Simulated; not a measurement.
# Charge state 0 of V_Al in SrAl2S4 (Cccm), part 2 of 2

Wanted: the geometry of V_Al at charge 0 in SrAl2S4 (Cccm), and the states that it brings. We take a cell of 56 host atoms with 1 Al taken out.

Plane-wave PAW DFT, PBEsol; relaxation and single points of a defect supercell.

So far: Set-up; Relaxing the atoms, PBEsol.

## Step 3: Single point

Level of this step: plane-wave PAW DFT, PBEsol; single point of a neutral defect supercell on the structure relaxed with PBEsol.

The relaxed structure is kept and the sampling changed to a 2×2×2 shifted mesh. This run also reports how far each state near the gap is spread, and the spin density at the nuclei.

The sampling is now a 2×2×2 shifted mesh.

Contents of q0_M3.point/input.yaml:

```yaml
crystal:
  checkpoint: "../q0_M3.relax.run"
  host: checkpoint
basis:
  ecutwfc: 420
  xc_grid: 2
hamiltonian:
  xc: pbesol
kpoints:
  mp_grid: { grid: [2, 2, 2], shift: [0.5, 0.5, 0.5] }
magnetization:
  spin_polarized: true
  initial_magnetization: 3
  spin_locking: { lock_magnetization: hard }
scf:
  occupations: { method: fermi_dirac, width: 0.01 }
  max_iter: 100
output:
  forces: true
  eigenvalues: true
  charged_corrections:
    epsilon: [5.15, 4.65, 4.64]
    static_epsilon: [9.32, 8.46, 7.92]
    defect_position: [0.619155, 0.380845, 0.62021]
  eigenstates: { localisation: true }
  populations: true
  efg: {}
checkpoint:
  read: "../q0_M3.relax.run"
  write: "../q0_M3.point.run"
  compress: false
  write_wavefunctions: false
  write_every: 100000
```

Started as:

```
> dft run input.yaml --threads 8 --pin off --max-ram 22609MiB --backend cpu --events-out ev --progress --plain --runs-dir out
```

Numbers of over 12 decimals in the logs are rounded to 6 here.

Log:

```text
[...]
crystal.checkpoint: the structure is that of <dir>, a `relax` run, at its step 7: its result, under pbesol at a charge of 0 e; 55 atoms read, 0 with a starting moment; crystal.structure_sha256 for this input is
Sr: output.efg is read without spin–orbit coupling, which moves field gradients at and beside such atoms by some per cent and up to a factor of two; PAW files take it under magnetization.noncollinear and magnetization.spin_orbit
[...]
Crystal: 55 atoms, lattice volume = 1277.713 Å³
Basis set: ecut = 420 eV, 24919 PW (Γ), exchange–correlation on 200×162×160 points (8 copies of the dense FFT grid, shifted against one another)
Bands: 215, of which v1, the nominal top of the filled ones, is band 159 counted from 1 (158 counted from 0)
Symmetry: 1 space group operations
[...]
k-points: 4 of 8 (time reversal used)
[...]
Stability of the state it starts from, as read at its close in the collinear treatment: not read negative (Ritz values of 1 − χ₀K, real part plus size of imaginary part, from 0.91 to 1.0, by its mixing steps under no symmetry); [...]
Starting moments: Σ|m| = 3 μB on 55 of 55 sites; this step starts from the density that it was given
[...]
iter 1 solved again at ethr=1.89e-6 eV; its pass at ethr=3.10e-3 eV (dr2=6.00e-3 eV) is discarded
[...]
SCF iter   8: F=-64198.499314 eV  HF=-64198.499314 eV  |F-HF|=8.03e-9  |Δ(HF+E_count)|=   5.20e-8  Δρ=3.36e-7 (↑2.36e-7 ↓3.36e-7)  dr2=8.80e-9  dr2_m=2.50e-10  M=3.000 μB ∫|m|=3.121 μB  ethr=1.23e-11  ⟨swp⟩=3.0  Hψ=3886  notcnv=0
SCF 1 converged in 8 iterations: F = -64198.499314 eV  dr2 = 8.80e-9
[...]
SCF converged after 8 iterations
[...]
Magnetization: 3.0000 μB (160.0000 up, 157.0000 down)
Absolute magnetization: 3.1170 μB (∫|ρ↑−ρ↓|, with the PAW one-centre terms)
[...]
Per-site moments (μB) at R_I (Å): [(0.000502025, 1.266299), (0.00216383, 1.252773), (0.00234264, 1.263539), [... 52 left out ...]
Free energy (F): -64198.499314 eV
[...]
Internal energy: -64198.499314 eV  (E = F + TS)
E sigma→0 (E₀):  -64198.499314 eV
Fermi energy:    4.467388 (↑ 6.294634, ↓ 4.421289) eV
[...]
--- Forces (eV/Å), atoms counted from 1 ---
  atom   1  Sr    -0.00015013    -0.00476273    -0.00285487
  atom   2  Sr    -0.00542845     0.00848551     0.00401830
  [... 1 atom left out ...]
  atom   4  Sr     0.00697673    -0.01323525    -0.01119587
  [... 3 atoms left out ...]
  atom   8  Sr     0.00018699     0.00807782     0.01054041
  [... 4 atoms left out ...]
  atom  13  Al    -0.00941319    -0.03274908     0.06886103
  atom  14  Al     0.02231503    -0.02541531     0.02240956
  [... 10 atoms left out ...]
  atom  25  S      0.03476557     0.00921881     0.00238758
  [... 1 atom left out ...]
  atom  27  S     -0.02424884    -0.01657116    -0.01590607
  [... 2 atoms left out ...]
  atom  30  S     -0.05329718     0.00669443    -0.00903626
  [... 16 atoms left out ...]
  atom  47  S      0.07228688     0.01938081     0.00399374
  [... 3 atoms left out ...]
  atom  51  S      0.02428705    -0.01204065    -0.00099701
  [... 1 atom left out ...]
  atom  53  S     -0.01715804     0.00745325    -0.03128224
  [... 2 atoms left out ...]
  max |Σ_I F_I| component: 2.00e-5 eV/Å
--- PAW observables at the nuclei: V_zz in 10²¹ V/m², potentials from the cell's mean, atoms counted from 1 ---
  [... 6 lines on atoms farther from the defect left out ...]
  atom   4  Sr V_zz =    +3.794311   η = 0.5452   by run symmetry: allowed
            electrostatic potential = -5506.108822 V   contact ρ = 400380.508976 e/Å³   contact ρ_s (e/Å³): all electrons -0.077370, valence -0.076925
  [... 6 lines on atoms farther from the defect left out ...]
  atom   8  Sr V_zz =    +3.590618   η = 0.4136   by run symmetry: allowed
[...]
atom  13  Al V_zz =    +1.449760   η = 0.9336   by run symmetry: allowed
[...]
atom  14  Al V_zz =    -1.407489   η = 0.4848   by run symmetry: allowed
[...]
atom  25  S  V_zz =    -4.802047   η = 0.6868   by run symmetry: allowed
[...]
atom  27  S  V_zz =   +14.070893   η = 0.7197   by run symmetry: allowed
[...]
atom  30  S  V_zz =   +14.795957   η = 0.6470   by run symmetry: allowed
[...]
atom  47  S  V_zz =   +14.038286   η = 0.7111   by run symmetry: allowed
[...]
atom  51  S  V_zz =    -5.137749   η = 0.5846   by run symmetry: allowed
[...]
atom  53  S  V_zz =   +15.771833   η = 0.5768   by run symmetry: allowed
[...]
--- Band table (eV; the first three rows and the last of 8) ---
[...]
[... further k-points left out ...]
--- Löwdin populations: 55 sites ---
  site symbol       q [e]    m [muB]
     0     Sr      8.3240    -0.0000
     1     Sr      8.3269     0.0002
  [... 1 atom left out ...]
     3     Sr      8.3347    -0.0008
  [... 3 atoms left out ...]
     7     Sr      8.3361    -0.0017
  [... 4 atoms left out ...]
    12     Al      2.4929    -0.0257
    13     Al      2.4913    -0.0263
  [... 10 atoms left out ...]
    24      S      6.5646     0.0080
  [... 1 atom left out ...]
    26      S      6.4819     0.6309
  [... 2 atoms left out ...]
    29      S      6.4579     0.6509
  [... 16 atoms left out ...]
    46      S      6.4568     0.6570
  [... 3 atoms left out ...]
    50      S      6.5598     0.0082
  [... 1 atom left out ...]
    52      S      6.4533     0.6629
  [... 2 atoms left out ...]
  spilling = 0.012217 (of n_electrons = 317.000000)
```

Wall time 1.9 min (8 threads of Arm Neoverse V2, shared host); peak memory 8.8 GiB; 12 min of CPU time.

In the SCF lines HF is the Harris–Foulkes energy and dr2 the Hartree energy of the density residual, in eV; the loop may stop once dr2 is under the threshold and the program's other checks hold. Hψ counts applications of the Hamiltonian.

Under PBEsol at a 2×2×2 shifted mesh the largest force component on this structure is 0.07 eV/Å.

From eigenstates.tsv, first k-point; energies on the run's zero. The participation number counts the atoms that a state is spread over, of 55; bands count from 0.

| spin | band | energy (eV) | occupation | participation | largest share on | share |
| --- | --- | --- | --- | --- | --- | --- |
| down | 151 | 3.960 | 1.00 | 21.9 | S47 | 0.10 |
| down | 152 | 4.028 | 1.00 | 19.8 | S30 | 0.13 |
| down | 153 | 4.095 | 1.00 | 32.3 | S53 | 0.06 |
| down | 154 | 4.115 | 1.00 | 30.7 | S47 | 0.07 |
| down | 155 | 4.140 | 1.00 | 30.9 | S39 | 0.06 |
| down | 156 | 4.164 | 1.00 | 27.0 | S30 | 0.08 |
| down | 157 | 4.646 | 0.00 | 7.6 | S47 | 0.19 |
| down | 158 | 4.948 | 0.00 | 3.7 | S53 | 0.36 |
| down | 159 | 5.003 | 0.00 | 3.7 | S30 | 0.38 |
| down | 160 | 8.305 | 0.00 | 41.0 | Sr5 | 0.06 |
| down | 161 | 8.384 | 0.00 | 45.1 | Sr1 | 0.04 |
| up | 154 | 3.987 | 1.00 | 9.7 | S30 | 0.26 |
| up | 155 | 4.051 | 1.00 | 34.7 | S47 | 0.05 |
| up | 156 | 4.119 | 1.00 | 27.5 | S43 | 0.07 |
| up | 157 | 4.135 | 1.00 | 21.8 | S33 | 0.07 |
| up | 158 | 4.226 | 1.00 | 12.0 | S53 | 0.20 |
| up | 159 | 4.276 | 1.00 | 9.9 | S27 | 0.22 |
| up | 160 | 8.296 | 0.00 | 41.2 | Sr5 | 0.06 |
| up | 161 | 8.374 | 0.00 | 45.3 | Sr1 | 0.05 |
| up | 162 | 8.384 | 0.00 | 42.7 | Al17 | 0.04 |
| up | 163 | 8.488 | 0.00 | 44.9 | Al19 | 0.04 |
| up | 164 | 8.518 | 0.00 | 50.0 | Sr7 | 0.03 |

Under PBEsol at the first k-point of a 2×2×2 shifted mesh, the highest filled state is spin up, spread over 10 of 55 atoms, and the lowest empty one, 0.37 eV above it, is spin down, spread over 8 of 55 atoms.

Valence electrons by atom (Löwdin), nearest atoms first, with the excess over far atoms of the same element, which can also hold differences between inequivalent host sites (the log counts sites from 0):

| atom | distance from the centre (Å) | electrons | excess |
| --- | --- | --- | --- |
| S47 | 2.10 | 6.457 | -0.108 |
| S30 | 2.17 | 6.458 | -0.106 |
| S27 | 2.25 | 6.482 | -0.082 |
| S53 | 2.36 | 6.453 | -0.111 |
| Al13 | 2.91 | 2.493 | 0.039 |
| Al14 | 2.97 | 2.491 | 0.037 |
| Sr8 | 3.69 | 8.336 | 0.012 |
| Sr4 | 3.71 | 8.335 | 0.011 |

The largest moments in the atoms' spheres: S47 0.37, S30 0.37, S53 0.37, S27 0.35, S48 0.04, S26 0.04 μB.

Isotropic hyperfine couplings from the contact spin densities (Fermi contact term with core polarisation, no dipolar part), the largest:

| atom | isotope | distance from the centre (Å) | contact spin density (e/Å³) | A (MHz) |
| --- | --- | --- | --- | --- |
| Al13 | 27Al | 2.91 | -0.192 | -11.1 |
| Al14 | 27Al | 2.97 | -0.182 | -10.5 |
| S26 | 33S | 5.41 | 0.485 | 8.2 |
| S47 | 33S | 2.10 | 0.450 | 7.6 |
| Al15 | 27Al | 5.44 | 0.130 | 7.5 |
| S48 | 33S | 5.56 | 0.438 | 7.4 |
| S30 | 33S | 2.17 | 0.397 | 6.7 |
| S27 | 33S | 2.25 | 0.351 | 5.9 |
| Al18 | 27Al | 5.24 | 0.101 | 5.8 |
| S53 | 33S | 2.36 | 0.278 | 4.7 |

From the caveats of place-levels on the PBEsol run of this state at a 2×2×2 shifted mesh, each cut to its opening words:

- charge 0 (3 μB): its displacements don't fall off away from the defect: farther atoms stand 0.014 Å off the host's places

## Step 4: Results

| Property | Result |
| --- | --- |
| charge | 0 |
| total moment | 3.00 μB, locked in the input |
| energy over the lowest state of this charge, uncorrected | 0.98 eV |
| energy gained in the first finished relaxation of this state as set up | 0.59 eV, from the randomly displaced start |
| largest displacement from the ideal sites | 0.17 Å |
| atoms nearest to the centre | S 2.10, S 2.17, S 2.25, S 2.36, Al 2.91, Al 2.97 Å |
| highest filled state at the first k-point | spin up, spread over 10 of 55 atoms |
| lowest empty state at the first k-point | 0.37 eV above it, spin down, spread over 8 of 55 atoms |
| largest contact hyperfine coupling | -11.1 MHz (27Al, Al13) |

At charge 0 the cell relaxes by 0.59 eV from its start (a figure that depends in part on that start) in its first finished relaxation; after the last one (PBEsol) atoms stand up to 0.17 Å from the ideal sites; at the first k-point the highest filled state is spread over 10 of 55 atoms and the lowest empty one lies 0.37 eV above it. place-levels (PBEsol) holds charge 0 at 1 μB (lowest) and 3 μB (0.98 eV over the lowest), and puts (+1/0) at 0.77 eV and (0/−1) at 1.59 eV (no change of the lowest state) above the valence top, with a gap of 3.80 eV. Another run of this charge, with another spin or start, lies 0.98 eV lower under PBEsol at a 2×2×2 shifted mesh, so this is not the ground state. The energy fell by 0.586 eV from the randomly displaced start; against the sites as typed, S47 ends farthest off, by 0.17 Å, once the mean shift is taken out. Limits: PBEsol makes the gap too small and tends to spread out bound carriers.

[Logs are printed without paths, hosts, clocks, repeated set-up lines and the standing remarks that a program may print on its own settings, such as how far it seeks lower states.]

[Hosts, paths, dates, database ids (printed as entryN), source tags and the programs' standing remarks are cut or masked in the printed files.]

[A defect's name tells the site on which it was built; relaxed atoms can leave that site.]

[For some hosts the program warned that the k-mesh of the response run may be too coarse for force constants and the static dielectric constant; such warnings are not shown here.]
